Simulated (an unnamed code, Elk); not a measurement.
# CdBrCl (model structure): what the settings do to the optical spectrum

Settings are changed, step by step, from a base run on CdBrCl (model structure). The structure is a model built here, which may or may not match a known phase. The cell is first relaxed with the unnamed code.

Program: Elk 11.2.3 (patched build). Level of theory: DFT, PBE, all-electron APW+lo, Dirac cores, scalar-relativistic bands, independent-particle optical response without local fields. Results are calculated unless marked as measured.

### Step 1. The structure

The cell holds 3 atoms: 1 Cd, 1 Br and 1 Cl. Its edges and angles: a = 4.307 Å, b = 4.304 Å, c = 29.704 Å, α = 90.0°, β = 90.0°, γ = 89.9°. The Cl of the upper face replaced by Br in a single layer of CdCl2. Vacuum lies along c. The height across the vacuum is the one that the program set for its solve, not the one typed.

### Step 2. Relaxation

Spectra hang on bond lengths, so the cell is first brought to its minimum.

This step: DFT, PBE, plane-wave PAW, default files, scalar-relativistic, relaxation (unnamed code).

The input, input.yaml:

```yaml
crystal:
  lattice:
    - [4.30688265, 0.0, 0.0]
    - [0.00685821, 4.30353311, 0.0]
    - [0.0, 0.0, 18.82076046]
  atoms:
    - { symbol: Cd, position: [0.00858746, 0.49800599, 0.5001266] }
    - { symbol: Br, position: [0.50758646, 0.51474692, 0.57842594] }
    - { symbol: Cl, position: [0.0, 0.0, 0.42157406] }
  periodic: [true, true, false]
kpoints:
  mp_grid: { grid: [5, 5, 1] }
scf:
  occupations: { method: fermi_dirac, width: 0.05 }
hamiltonian:
  xc: pbe
output:
  forces: true
  stress: true
relax:
  f_tol: 0.02
  max_steps: 50
  cell: {}
```

Started as:

```bash
dft run input.yaml --threads 4 --pin off --max-ram 8192MiB --backend cpu --events-out ev --progress --plain --runs-dir out
```

Numbers of over 12 decimals in the logs are rounded to 6 here.

The log of the run:

```text
[...]
F+E_penalty+E_count = -12120.00766633 eV   max|allowed force component| = 3.186e-3 eV/Å   (the final SCF, on the basis selected at the relaxed cell)
  cell:  # Å, volume = 511.5493 Å³
    - [4.209143, -0.000595429, 0]
    - [0.0061076, 4.091445, 0]
    - [0, 0, 29.704143]
  atoms:
    - { symbol: Cd, position: [0.00546726, 0.504506, 0.315312] }
    - { symbol: Br, position: [0.505430, 0.503823, 0.369125] }
    - { symbol: Cl, position: [0.00527701, 0.00442374, 0.266054] }
[key lines of the parts left out:]
SCF converged after 7 iterations
Free energy (F): -12120.007666 eV
Fermi energy:    -5.725579 eV
P = ½ c Tr σ = -0.0126 N/m
```

The job ended after 19 s (4 threads of Arm Neoverse V2, shared host; peak memory 0.75 GiB).

With the open boundary the program solves in a cell lengthened to 29.7 Å along the normal; volumes below are of that cell.

The steps of the relaxation:

```tsv
step	energy less that of the first step (eV)	largest force component (eV/Å)	volume (Å³)
1	0.0000	0.7517	550.56
2	-0.0469	0.2614	542.72
3	-0.0565	0.0448	537.80
4	-0.0662	0.0956	523.67
5	-0.0694	0.0532	513.35
6	-0.0698	0.0032	511.55
7*	-0.0687	0.0032	511.55
```

Relaxation steps marked * repeat the geometry before them on a plane-wave basis chosen anew for their cell, so energy and pressure can jump there.

```tsv
cell as run	before	after	change
a (Å)	4.307	4.209	-2.3 %
b (Å)	4.304	4.091	-4.9 %
γ (°)	89.91	89.92	+0.0 %
```

The atoms that moved most (Å, along periodic axes as changes of fractional coordinates times the final cell, across vacuum about the mean position):

```tsv
atom	dx	dy	dz	length
Br2	-0.009	-0.045	0.078	0.090
Cd1	-0.013	0.027	-0.047	0.055
Cl3	0.022	0.018	-0.031	0.043
```

The relaxed structure:

```xyz
3
Lattice="4.2091 -0.0006 0.0000 0.0061 4.0914 0.0000 0.0000 0.0000 29.7041" Properties=species:S:1:pos:R:3
Cd    0.0261    2.0642    9.3661
Br    2.1305    2.0611   10.9646
Cl    0.0222    0.0181    7.9029
```

The relaxation ends with a largest force component of 0.0032 eV/Å.

### Step 3. Ground state

The self-consistent density comes first; it also tells whether there is a gap, which decides the occupations and the need for a Drude term.

This step: DFT, PBE, all-electron APW+lo, Dirac cores, scalar-relativistic bands, ground state (Elk 11.2.3 (patched build)).

The cell differs from the one that the last finished run ended in (c 29.704 → 18.821 Å).

The input, elk.in:

```
tasks
  0
  120

xctype
  20

nempty
  30

lorbcnd
  .true.

rgkmax
  7.0

swidth
  0.0018375

maxscl
  100

epsengy
  1e-05

sppath
  './'

avec
  7.954126686819 -0.001125196792 0.000000000000
  0.011541700538 7.731711362094 0.000000000000
  0.000000000000 0.000000000000 35.566082726586

atoms
  3
  'Cd.in'
  1
  0.005467260200 0.504506351900 0.496405494500   0.000 0.000 0.000
  'Br.in'
  1
  0.505429653300 0.503822820700 0.581337048900   0.000 0.000 0.000
  'Cl.in'
  1
  0.005277006500 0.004423737400 0.418662951100   0.000 0.000 0.000

ngridk
  13 14 1
```

Started as:

```bash
OMP_NUM_THREADS=4 elk
```

The log of the run:

```text
┌─────────────────────────┐
│ Elk code version 11.2.3 │
└─────────────────────────┘

All units are atomic (Hartree, Bohr, etc.)

┌─────────────────────────────────────────────────┐
│ Ground-state run starting from atomic densities │
└─────────────────────────────────────────────────┘

Lattice vectors :
   7.954126687     -0.1125196792E-02   0.000000000
  0.1154170054E-01   7.731711362       0.000000000
   0.000000000       0.000000000       35.56608273

Reciprocal lattice vectors :
  0.7899275719     -0.1179183632E-02   0.000000000
[...]
atom 1                    :    33.47148417     (  0.2308126484E-04)
  species : 3 (Cl)
   atom 1                    :    15.51078336     (  0.2116022622E-04)
 total in muffin-tins        :    95.42496854
 total calculated charge     :    99.99931109
 total charge                :    100.0000000
 error                       :   0.6889051803E-03

┌──────────────────────────────┐
│ Self-consistent loop stopped │
└──────────────────────────────┘

Warning : core states of species 1 leak from the muffin-tin :   0.3254422024E-03

Warning : the occupied levels lie far from the species files' linearisation energy :   0.4829752109

Wrote STATE.OUT
[key lines of the parts left out:]
total energy                :     -8664.2634963246
```

Read-outs, printed or worked out from the files:

```
total energy           : -8664 Ha
Fermi energy           : -4.143 eV
DOS at the Fermi level : 2.06e-9 states/eV/cell
gap on the k-mesh      : 2.993 eV
direct gap on the mesh : 3.073 eV
```

There is a gap, 2.99 eV on this mesh (points off the mesh can give less), so no carriers' term is needed.

### Step 4. Independent particles

With the density converged, the vertical transitions are summed over the zone.

This step: DFT, PBE, all-electron APW+lo, Dirac cores, scalar-relativistic bands, independent-particle optical response without local fields (Elk 11.2.3 (patched build)).

elk.in, as its differences from that of step 3:

```diff
@@ -1,4 +1,7 @@
 tasks
-  0
-  120
+  121
+
+optcomp
+  1 1
+  3 3
 
@@ -17,9 +20,7 @@
 swidth
-  0.0018375
+  0.0036749
 
-maxscl
-  100
-
-epsengy
-  1e-05
+wplot
+  400 100 0
+  0.0 0.55124
```

Started as:

```bash
OMP_NUM_THREADS=4 elk
```

The log of the run:

```text
┌─────────────────────────────────┐
│ Elk code version 11.2.3 started │
└─────────────────────────────────┘

Info(readinput): the functional depends on the density's gradient
 muffin-tin radial points multiplied by    2.00000
 (not where nrmtscf is given)

┌────────────────────┐
│ Current task : 121 │
└────────────────────┘
Info(checkmt): changed muffin-tin radius of species 1 (Cd) from   2.6000 to   2.5455
Info(checkmt): changed muffin-tin radius of species 2 (Br) from   2.4000 to   2.3984
Info(checkmt): changed muffin-tin radius of species 3 (Cl) from   2.2000 to   2.1553

Info(findsymcrys): atomic basis shift (lattice) :
  0.9945327398      0.4954936481      0.5035945055
See GEOMETRY.OUT for new atomic positions

Info(dielectric):
 dielectric tensor written to EPSILON_ij.OUT
 optical conductivity written to SIGMA_ij.OUT
 for components
  i = 1, j = 1
  i = 3, j = 3

┌──────────────────┐
│ Elk code stopped │
└──────────────────┘
```

Read-outs, printed or worked out from the files:

- static polarisability along x: 1.234 Å
- strongest absorbance peak: 10.16 eV
- peak absorbance: 9.768 %

The absorbance of the free sheet, E ∥ x has structure finer than the step of the table below, so its rows give means over 0.25 eV, whole bins alone (the curve runs from 0 to 15.0 eV). Peaks (eV: height): 4.800: 6.17, 7.575: 9.74, 8.363: 8.42, 9.338: 8.12, 10.162: 9.77, 11.588: 7.18.

Values under the direct gap are tails of Lorentzian lines. The absorbance of the free sheet, E ∥ x by photon energy; means over each step:

```tsv
photon energy (eV)	absorbance of the free sheet, E ∥ x (%)
0.25	2.8e-4
0.50	0.00108
0.75	0.00247
1.00	0.00454
1.25	0.00748
1.50	0.0115
1.75	0.0171
2.00	0.0250
2.25	0.0364
2.50	0.0541
2.75	0.0846
3.00	0.148
3.25	0.365
3.50	1.40
3.75	2.26
4.00	2.55
4.25	3.21
4.50	4.38
4.75	5.74
5.00	5.24
5.25	3.47
5.50	3.47
5.75	3.50
6.00	3.91
6.25	3.60
6.50	3.07
6.75	3.49
7.00	4.87
7.25	7.11
7.50	9.45
7.75	9.08
8.00	7.00
8.25	7.65
8.50	7.56
8.75	5.85
9.00	6.70
9.25	7.96
9.50	6.76
9.75	6.51
10.00	8.83
10.25	9.44
10.50	8.75
10.75	8.17
11.00	7.20
11.25	5.93
11.50	6.57
11.75	6.91
12.00	6.59
12.25	5.56
12.50	4.84
12.75	5.12
13.00	4.99
13.25	5.12
13.50	5.02
13.75	4.31
14.00	4.43
14.25	4.31
14.50	4.17
14.75	4.27
```

### Step 5. RPA with local fields

Local fields let the induced charge screen the field inside the cell, which as a rule lowers ε, most along directions where the density is uneven.

This step: DFT, PBE, all-electron APW+lo, Dirac cores, scalar-relativistic bands, RPA, optical limit (Elk 11.2.3 (patched build)).

elk.in, as its differences from that of step 4:

```diff
@@ -1,3 +1,9 @@
 tasks
-  121
+  320
+
+fxctype
+  1
+
+gmaxrf
+  2.2
```

Started as:

```bash
OMP_NUM_THREADS=4 elk
```

The log of the run:

```text

```

The run was cut off at its time limit.

### Step 6. Loss at finite momentum

The inverse dielectric function at finite momentum is what electrons and inelastic X-rays measure.

This step: DFT, PBE, all-electron APW+lo, Dirac cores, scalar-relativistic bands, RPA, finite momentum transfer (Elk 11.2.3 (patched build)).

elk.in, as its differences from that of step 5:

```diff
@@ -9,5 +9,4 @@
 
-optcomp
-  1 1
-  3 3
+vecql
+  0.230769230769 0.000000000000 0.000000000000
 
@@ -30,3 +29,3 @@
   400 100 0
-  0.0 0.55124
+  0.0 1.10248
```

Started as:

```bash
OMP_NUM_THREADS=4 elk
```

The log of the run:

```text

```

The run was cut off at its time limit.

### Step 7. Outcome

* static polarisability along x: 1.23 Å
* strongest absorbance peak: 10.2 eV
* peak absorbance: 9.77 %

**Reading.** In the base run the highest peak of the absorbance is 9.8 % of normally incident light, at 10.16 eV (E ∥ x, up to 15 eV). Excitons and phonon-assisted transitions are missing, and so are local fields; PBE gaps are as a rule too small, which pulls the onset down and the polarisability up. The sum runs over mesh points, so small or evenly spaced maxima can still be ripples of the mesh. In the base run the cell is 18.8 Å high, and the in-plane polarisability is (ε − 1) times that height over 4π; a run in another cell uses its own height. Besides steps told in other documents, this task had 3 steps that ran out of time; those not told in a step above aren't shown.

[Machine, clock and banner lines and Python warnings are left out of the logs.]

[Logs are printed without paths, hosts, clocks, repeated set-up lines and the standing remarks that a program may print on its own settings, such as how far it seeks lower states.]

[Hosts, paths, dates, database ids (printed as entryN), source tags and the programs' standing remarks are cut or masked in the printed files.]
